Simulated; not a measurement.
# BiPO4 (P2_1/m): band gap by G0W0 on r2SCAN, part 2 of 2

Wanted: the gap of BiPO4 (P2_1/m) with a many-body correction, and the time that it takes.

r2SCAN, then G0W0 on it, plane waves, PAW. Known limits of the many-body steps: finite bands, screening cutoff and k mesh; no spin-orbit coupling in G0W0.

So far. Step 2 (Bands along the symmetry lines): Over mesh and path the gap is 4.504 eV, from k = (0.000, 0.450, 0.500) to k = (0.000, 0.000, 0.500). The least direct gap found is 4.773 eV, at k = (0.000, 0.000, 0.500). On the 6×4×6 mesh alone the same run gives 4.507 eV, so that mesh misses an edge of r2SCAN: 4.507 − 4.504 = +0.003 eV. Step 3 (One-shot GW): Over 21 of 30 irreducible mesh points the G0W0 gap is 5.869 eV, from k = (0.000, -0.500, -0.500) to k = (0.000, 0.000, -0.500).

In doubt: masses and optical values from hybrid runs of this build are listed as unsure (in some of the runs), which bears on the screening that GW takes from such a start.

### Step 4. Spin-orbit coupling

This run has two-component orbitals with spin-orbit coupling.

This step: DFT, r2SCAN with spin-orbit coupling, plane waves, PAW.

File input.yaml:

```yaml
crystal:
  lattice:
    - [4.709, 0.0, 0.0]
    - [0.0, 7.073, 0.0]
    - [-0.5294454425, 0.0, 4.8421409029]
  atoms:
    - { symbol: Bi, position: [0.1651386475, 0.75, 0.1373473353] }
    - { symbol: Bi, position: [0.8348613525, 0.25, 0.8626526647] }
    - { symbol: P, position: [0.3076936841, 0.25, 0.3743770465] }
    - { symbol: P, position: [0.6923063159, 0.75, 0.6256229535] }
    - { symbol: O, position: [0.2364312772, 0.25, 0.6771670798] }
    - { symbol: O, position: [0.7635687228, 0.75, 0.3228329202] }
    - { symbol: O, position: [0.3654192407, 0.75, 0.6056673869] }
    - { symbol: O, position: [0.6345807593, 0.25, 0.3943326131] }
    - { symbol: O, position: [0.175100341, 0.4203599195, 0.2096468278] }
    - { symbol: O, position: [0.824899659, 0.9203599195, 0.7903531722] }
    - { symbol: O, position: [0.824899659, 0.5796400805, 0.7903531722] }
    - { symbol: O, position: [0.175100341, 0.0796400805, 0.2096468278] }
kpoints:
  mp_grid: { grid: [6, 4, 6] }
  band_path:
    path:
      - [0.0, 0.0, 0.0]
      - [0.0, 0.5, 0.0]
      - [0.0, 0.5, 0.5]
      - [0.0, 0.0, 0.5]
      - [-0.5, 0.0, 0.5]
      - [-0.5, 0.5, 0.5]
      - [-0.5, 0.5, 0.0]
      - [-0.5, 0.0, 0.0]
      - [0.0, 0.45, 0.5]
    npoints: 1
hamiltonian:
  xc: r2scan
scf:
  occupations: { method: fixed }
  n_extra_bands: 16
magnetization:
  noncollinear: true
  spin_orbit: true
output:
  eigenvalues: true
```

Started as:

```
dft run input.yaml --threads 16 --pin off --max-ram 82944MiB --backend cuda --events-out ev --progress --plain --runs-dir out --devices 1 --max-vram 78GiB
```

Numbers of over 12 decimals in the logs are rounded to 6 here.

The log of the run:

```text
[...]
GPUs: using 1 of 1 available (devices: 1).
[...]
non-collinear run that drives no moment, with spin-orbit: no starting moment large enough to seed its density (crystal.atoms[].spin), no starting occupations that ask for one, no magnetisation constraint and no magnetic field, so the semilocal B_xc is pinned to zero
concurrent solve slots: 15 of 16 are kept, ahead of what memory takes: no pass of the eigensolver takes more rounds on 15
[...]
Crystal: 12 atoms, lattice volume = 161.276 Å³
Basis set: ecut = 500 eV, 4095 PW (Γ), exchange–correlation on 144×216×144 points (64 copies of the dense FFT grid, shifted against one another)
Bands: 104, of which v1, the nominal top of the filled ones, is band 88 counted from 1 (87 counted from 0)
Symmetry: 4 space group operations + 4 with time reversal
[...]
k-points: 60 of 144
Projection manifold: j_resolved (fully-relativistic pseudo-atomic orbitals)
[...]
SCF iter   1: F=—  HF=-30826.054942 eV  |F-HF|=—  |Δ(HF+E_count)|=         —  Δρ=9.32e-2  dr2=1.24e1  dr2_τ=4.91e-1  dr2_m=0.00e0 (ungated)  ethr=3.10e-3  |M|=0.00e0 ∫|m|=0.00e0 μB  |m|>n=0.0e0 m-floor=0.0e0 τ_xc=0.0e0  β_m=0.30  ⟨swp⟩=5.6  Hψ=13171  notcnv=0  defer=720
[...]
spin=Noncollinear: Resta preconditioning applied to the charge; magnetization (m_x, m_y, m_z) channels mix plain (no charge-response kernel on spin).
SCF iter   2: F=—  HF=-30824.182301 eV  |F-HF|=—  |Δ(HF+E_count)|=    1.87e0  Δρ=5.34e-2  dr2=3.65e0  dr2_τ=5.53e-2  dr2_m=0.00e0 (ungated)  ethr=3.10e-3  |M|=0.00e0 ∫|m|=0.00e0 μB  |m|>n=0.0e0 m-floor=0.0e0 τ_xc=0.0e0  β_m=0.46  ⟨swp⟩=2.0  Hψ=5641  notcnv=0  defer=720
SCF iter   3: F=—  HF=-30824.120011 eV  |F-HF|=—  |Δ(HF+E_count)|=   6.23e-2  Δρ=2.10e-2  dr2=3.69e-1  dr2_τ=8.56e-3  dr2_m=0.00e0 (ungated)  ethr=3.10e-3  |M|=0.00e0 ∫|m|=0.00e0 μB  |m|>n=0.0e0 m-floor=0.0e0 τ_xc=0.0e0  β_m=0.64  ⟨swp⟩=3.2  Hψ=5407  notcnv=0  defer=720
[...]
SCF 1 converged in 10 iterations: F = -30824.238172 eV  dr2 = 1.78e-8
[...]
SCF converged after 10 iterations
[...]
E_kinetic    = 2186.492732
  E_local      = -6361.083684  (includes V_loc(G=0)·N_el)
  E_nonlocal   = 1573.344867
  E_hartree    = 2161.083117
  E_xc         = -996.094357
  E_vxc        = -1304.778608  (∫ρ·V_xc dr)
  E_paw        = -23743.550249  (= ΣΔE_a)
  E_vpaw       = -907.190609  (= ΣTr[D̂ρ^β])
  E_aug_tail   = 0.007863  (compensation charges beyond the density's cutoff)
  E_vtau       = 84.312830  (kinetic-family band-sum trace: ∫τ·v_τ [+ j·A + Jᵃ·Aᵃ] dr)
  E_ewald      = -5645.699869
  E_core_change = 1.261409  (= ΣΔE_core)
  E_smearing   = -0.000000  (= −TS)
  E_closure    = -0.000000  (closes the sum)
  Σ components = -30824.238172   (vs F -30824.238172, Δ=0.00e0)
--- Band table (eV; the first three rows and the last of 60) ---
[...]
```

Run time: 7 s. Hardware: 1 × NVIDIA GB200 (shared by 2 runs) with 16 threads of Arm Neoverse V2, shared host; peak memory 1.4 GiB; 63 s of CPU time.

This step gave:

```yaml
gap: 3.859 eV
valence_top_at: k = (0.000, 0.450, 0.500)
conduction_bottom_at: B
least_direct_gap: 3.981 eV
```

Over mesh and listed points the gap is 3.859 eV, from k = (0.000, 0.450, 0.500) to k = (0.000, 0.000, 0.500). The least direct gap found is 3.981 eV, at k = (0.000, 0.450, 0.500). On the 6×4×6 mesh alone the same run gives 3.867 eV, so that mesh misses an edge of r2SCAN+SOC: 3.867 − 3.859 = +0.008 eV. r2SCAN+SOC against r2SCAN: 3.859 − 4.504 = −0.645 eV, with the same mesh, set of files (read in its fully relativistic form for the spin-orbit run) and cutoff, and both edges at the same k points. The spin-orbit run sees mesh and listed points alone, so its gap is an upper bound: the coupling can move an edge off these points, and the change over the zone, its sign included where it is small, is not known.

### Step 5. Side by side

Each gap is the least one over the points named; times are wall times on shared hosts, not benchmarks. A G0W0 time includes the run's own self-consistent start. Runs with listed points see these and the mesh alone, so an edge that moves elsewhere is missed. Rows marked * are further runs, not shown as steps, whose inputs differ from the G0W0 step on the same start in the columns given; solver thresholds can differ too. Symmetry makes (0.000, 0.000, 0.500) and (0.000, 0.000, -0.500) one point.

```tsv
level	mesh	files, cutoff	bands summed, screening	points	gap (eV)	valence top	conduction bottom	least direct gap (eV)	time
r2SCAN	6×4×6	soft_2 PAW, 500 eV	-	mesh and path	4.504	(0.000, 0.450, 0.500)	(0.000, 0.000, 0.500)	4.773	2.7 s
r2SCAN+SOC	6×4×6	soft_2 PAW, 500 eV	-	mesh and listed points	3.859	(0.000, 0.450, 0.500)	(0.000, 0.000, 0.500)	3.981	7 s
G0W0@r2SCAN*	4×4×4	hard PAW, 1050 eV	594, 130 eV	21 of 30 irreducible mesh points	5.709	(0.000, -0.500, -0.500)	(0.000, 0.000, -0.500)	6.016	2.7 min
G0W0@r2SCAN	4×4×4	hard PAW, 1050 eV	1166, 210 eV	21 of 30 irreducible mesh points	5.869	(0.000, -0.500, -0.500)	(0.000, 0.000, -0.500)	6.166	4.7 min
G0W0@r2SCAN*	6×4×6	hard PAW, 1050 eV	594, 130 eV	45 of 60 irreducible mesh points	5.701	(0.000, -0.500, -0.500)	(0.000, 0.000, -0.500)	6.007	7.5 min
```

### Step 6. Summary of results

* r2SCAN gap over mesh and path: 4.504 eV, from k = (0.000, 0.450, 0.500) to k = (0.000, 0.000, 0.500)
* G0W0@r2SCAN gap over 21 of 30 irreducible mesh points: 5.869 eV, from k = (0.000, -0.500, -0.500) to k = (0.000, 0.000, -0.500)
* r2SCAN+SOC gap over mesh and listed points: 3.859 eV
* GW settings: 4×4×4 mesh, 1114 empty bands, screening to 210 eV, hard PAW files
* known limits: finite bands, screening cutoff and k mesh; no spin-orbit coupling in G0W0

**Reading.** Over 21 of 30 irreducible mesh points the G0W0 gap is 5.869 eV, from k = (0.000, -0.500, -0.500) to k = (0.000, 0.000, -0.500). The r2SCAN gap of this run on the mesh is 4.513 eV. The two states that bound the G0W0 gap lie that far apart at the start, so the correction of the gap is 5.869 − 4.513 = +1.356 eV. The valence state moves by 6.016 − 6.839 = −0.823 eV and the conduction state by 11.885 − 11.353 = +0.532 eV, on the run's own scale; with 594 bands the edge states move by −0.551 and +0.645 eV, so the split between the edges depends on the bands and cutoff. Over mesh and path, r2SCAN puts the valence top at k = (0.000, 0.450, 0.500), where no G0W0 correction was computed. The G0W0 gap over the whole zone is therefore not known from this run; at its settings it can only be equal to or under the 5.869 eV found, and no correction is carried over from another point. For the start itself the gap is 4.504 eV over mesh and path and 4.513 eV on the mesh of the G0W0 run, in runs that differ in mesh (6×4×6 and 4×4×4), files (soft_2 PAW and hard PAW) and plane-wave cutoff (500 eV and 1050 eV). From 594 bands and 130 eV to 1166 bands and 210 eV the gap moves by 5.869 − 5.709 = +0.160 eV; bands and screening cutoff rise together, so their parts are not told apart. Two runs can't test a law of convergence, so the limit is not known. With the 6×4×6 mesh in place of the 4×4×4 mesh and all else as in the G0W0@r2SCAN row with 594 bands, the gap differs by 5.701 − 5.709 = −0.008 eV, and that of the start by 4.513 − 4.513 = +0.000 eV. G0W0 on other starts in this series, not shown as steps and not all at these settings: 6.223 eV on HSE06 (4×4×4, hard PAW, 1166 bands, 210 eV). r2SCAN+SOC against r2SCAN: 3.859 − 4.504 = −0.645 eV, with the same mesh, set of files (read in its fully relativistic form for the spin-orbit run) and cutoff, and both edges at the same k points. The spin-orbit run sees mesh and listed points alone, so its gap is an upper bound: the coupling can move an edge off these points, and the change over the zone, its sign included where it is small, is not known. What spin-orbit coupling does to the G0W0 levels was not computed, so no sum with the G0W0 gap is formed. The G0W0 runs are scalar-relativistic. G0W0 is shown with one set of atomic data (hard PAW), so the error from the files is not known here.

[Paths, hosts, dates, memory and timing lines, banners, echoed tables and standing remarks are left out of the program output.]

[Logs are printed without paths, hosts, clocks, repeated set-up lines and the standing remarks that a program may print on its own settings, such as how far it seeks lower states.]

[Runs of the session that timed out or met a known fault of the program may be left out.]

[Cells called generated may have been cut or substituted from an entry of the Crystallography Open Database or the Materials Project.]

[Hosts, paths, dates, database ids (printed as entryN), source tags and the programs' standing remarks are cut or masked in the printed files.]

[Where an RPA ε∞ is given, it is that of the G0W0 mesh and is not shown converged in it. Names of k-points follow the symmetry that the program found, which can be lower than the space group named. Band edges on a path are those of the sampled points; other points can move an edge, and change direct to indirect where valleys lie close.]

[Hybrid gaps are those of their k-mesh and are not shown converged in it.]
